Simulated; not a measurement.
# Do the potentials matter for GW? SiC (Moissanite) at Γ

Aim: G0W0 levels of SiC (Moissanite) at Γ with PAW set soft_1, hard PAW, norm-conserving and all-electron data.

Main program and level: unnamed code; G0W0 on PBE, plane waves, several kinds of atomic data.

Report form: the programs' logs are mostly left out.

## (1) The structure

It takes space group P6_3mc (No. 186, hexagonal). The conventional cell has a = 3.081 Å, b = 3.081 Å, c = 15.125 Å, α = 90.00°, β = 90.00°, γ = 120.00°. Si has 4 C at 1.88 to 1.90 Å nearest. Nearest to Si lie 4 C at 1.89 Å. Nearest to C lie 4 Si at 1.88 to 1.89 Å. Nearest to C lie 4 Si at 1.89 Å. Nearest to C lie 4 Si at 1.89 to 1.90 Å. Farther neighbours are not listed.

The cell and positions come from the Crystallography Open Database and are kept as given unless a step says otherwise.

## (2) PAW set soft_1 data

G0W0 replaces the xc potential by the self-energy, built once from these orbitals. Only a window of levels is corrected, while the sums run over the empty bands that the input names. This step takes PAW set soft_1 files.

This step: G0W0 on PBE, plane waves, PAW; PAW set soft_1.

File input.yaml:

```yaml
crystal:
  lattice:
    - [3.081, 0.0, 0.0]
    - [-1.5405, 2.6682242691, 0.0]
    - [0.0, 0.0, 15.1248]
  atoms:
    - { symbol: Si, position: [0.0, 0.0, 0.0] }
    - { symbol: Si, position: [0.0, 0.0, 0.5] }
    - { symbol: Si, position: [0.3333333333, 0.6666666667, 0.1664] }
    - { symbol: Si, position: [0.6666666667, 0.3333333333, 0.6664] }
    - { symbol: Si, position: [0.6666666667, 0.3333333333, 0.3329] }
    - { symbol: Si, position: [0.3333333333, 0.6666666667, 0.8329] }
    - { symbol: C, position: [0.3333333333, 0.6666666667, 0.0412] }
    - { symbol: C, position: [0.6666666667, 0.3333333333, 0.5412] }
    - { symbol: C, position: [0.6666666667, 0.3333333333, 0.208] }
    - { symbol: C, position: [0.3333333333, 0.6666666667, 0.708] }
    - { symbol: C, position: [0.0, 0.0, 0.3746] }
    - { symbol: C, position: [0.0, 0.0, 0.8746] }
kpoints:
  mp_grid: { grid: [6, 6, 1] }
hamiltonian:
  xc: pbe
  pseudopotentials: { kind: paw, paw: { folder: soft_1 } }
scf:
  occupations: { method: fixed }
gw:
  n_empty_bands: 518
  ecut_chi: 150.0
  qp_bands: [v6, c3]
  qp_kpoints: [[0, 0, 0]]
  screening: { model: contour_deformation }
```

Started as:

```console
dft run input.yaml --threads 3 --pin off --max-ram 92160MiB --backend cuda --events-out ev --progress --plain --runs-dir out --devices 1 --max-vram 13GiB
```

Run time: 20 s. Hardware: 1 × NVIDIA H100 80GB HBM3 (shared by 6 runs) with 3 threads of AMD EPYC 7R13 (Zen 3), shared host; peak memory 1.4 GiB; 39 s of CPU time.

Numbers from this step:

```yaml
bands_summed: 542
rpa_eps_infinity_on_this_mesh_eigenvalues: 6.976, 7.028, 7.028
plane_waves_in_the_screening_matrix: 493
q_points_in_the_mesh: 36
least_direct_g0w0_gap_on_the_computed_points: 6.258 eV
```

## (3) Hard PAW data

This step: G0W0 on PBE, plane waves, PAW.

Changes to input.yaml since step 2:

```diff
@@ -22,3 +22,3 @@
   xc: pbe
-  pseudopotentials: { kind: paw, paw: { folder: soft_1 } }
+  pseudopotentials: { kind: paw, source: dft }
 scf:
```

The job ended after 20 s (1 × NVIDIA H100 80GB HBM3 (shared by 6 runs) with 3 threads; peak memory 1.7 GiB; 29 s of CPU time).

Numbers from this step:

- bands summed: 542
- RPA ε∞ on this mesh (eigenvalues): 6.979, 7.032, 7.032
- plane waves in the screening matrix: 493
- q-points in the mesh: 36
- least direct G0W0 gap on the computed points: 6.247 eV

## (4) Norm-conserving data

This step: G0W0 on PBE, plane waves, norm-conserving pseudopotentials.

Changes to input.yaml since step 3:

```diff
@@ -22,3 +22,3 @@
   xc: pbe
-  pseudopotentials: { kind: paw, source: dft }
+  pseudopotentials: { kind: nc }
 scf:
```

The job ended after 31 s (1 × NVIDIA H100 80GB HBM3 (shared by 6 runs) with 3 threads; peak memory 2 GiB; 47 s of CPU time).

Numbers from this step:

| Property | Result |
| --- | --- |
| bands summed | 542 |
| RPA ε∞ on this mesh (eigenvalues) | 6.994, 7.048, 7.048 |
| plane waves in the screening matrix | 493 |
| least direct G0W0 gap on the computed points | 6.264 eV |

## (5) All-electron data

This step: G0W0 on PBE, plane waves, all-electron datasets made for the crystal.

Changes to input.yaml since step 4:

```diff
@@ -22,3 +22,3 @@
   xc: pbe
-  pseudopotentials: { kind: nc }
+  pseudopotentials: { kind: all_electron }
 scf:
```

Wall time 77 s (1 × NVIDIA H100 80GB HBM3 (shared by 6 runs) with 3 threads); peak memory 4.8 GiB; 1.9 min of CPU time.

This step gave:

```
bands summed                                 : 578
RPA ε∞ on this mesh (eigenvalues)            : 7.006, 7.060, 7.060
plane waves in the screening matrix          : 493
least direct G0W0 gap on the computed points : 6.218 eV
```

## (6) The levels at Γ

PBE levels at Γ, in eV from the top filled level at Γ, which need not be the valence top:

```
band  PAW set soft_1  hard PAW  norm-conserving  all-electron
  v6          -0.399    -0.400           -0.399        -0.399
  v5          -0.289    -0.289           -0.289        -0.289
  v4          -0.289    -0.289           -0.289        -0.289
  v3          -0.035    -0.036           -0.036        -0.036
  v2           0.000     0.000            0.000         0.000
  v1           0.000     0.000            0.000         0.000
  c1           5.159     5.159            5.150         5.161
  c2           5.329     5.329            5.320         5.332
  c3           5.731     5.731            5.724         5.734
```

G0W0 levels at Γ, in eV from the top filled level at Γ, which need not be the valence top:

```
band  PAW set soft_1  hard PAW  norm-conserving  all-electron
  v6          -0.432    -0.442           -0.432        -0.432
  v5          -0.313    -0.322           -0.312        -0.313
  v4          -0.313    -0.322           -0.312        -0.313
  v3          -0.034    -0.035           -0.034        -0.034
  v2           0.000     0.000            0.000         0.000
  v1           0.000     0.000            0.000         0.000
  c1           6.258     6.247            6.264         6.218
  c2           6.432     6.413            6.437         6.396
  c3           6.836     6.819            6.842         6.801
```

Times are wall times on 1 × NVIDIA H100 80GB HBM3 (shared by 6 runs) with 3 threads of AMD EPYC 7R13 (Zen 3), shared host, good to a factor of about two.

```
           data  cutoff (eV)  plane waves  electrons  time  host memory (GiB)
 PAW set soft_1          420         2415       48.0  20 s                1.4
       hard PAW          820         6557       48.0  20 s                1.7
norm-conserving         1116        10613       48.0  31 s                2.0
   all-electron         2640        38269      120.0  77 s                4.8
```

## (7) Outcome

- PAW set soft_1: direct gap at Γ 6.26 eV (start 5.16 eV)
- hard PAW: direct gap at Γ 6.25 eV (start 5.16 eV)
- norm-conserving: direct gap at Γ 6.26 eV (start 5.15 eV)
- all-electron: direct gap at Γ 6.22 eV (start 5.16 eV)
- settings: 6×6×1 mesh, 518 empty bands, screening to 150 eV

What this shows: Against the all-electron run, the direct G0W0 gap at Γ differs by +0.04 eV (PAW set soft_1), +0.03 eV (hard PAW) and +0.05 eV (norm-conserving), and the starting gap by −0.002, −0.003 and −0.01 eV. The largest difference in any level is +0.05 eV, for c1 on norm-conserving data. All runs share mesh, empty bands and screening cutoff, which are modest; harder data converge more slowly in bands, so part of the differences is basis error.

[Paths, hosts, dates, memory and timing lines, banners, echoed tables and standing remarks are left out of the program output.]

[Logs are printed without paths, hosts, clocks, repeated set-up lines and the standing remarks that a program may print on its own settings, such as how far it seeks lower states.]

[Runs of the session that timed out or met a known fault of the program may be left out.]

[Cells called generated may have been cut or substituted from an entry of the Crystallography Open Database or the Materials Project.]

[Hosts, paths, dates, database ids (printed as entryN), source tags and the programs' standing remarks are cut or masked in the printed files.]
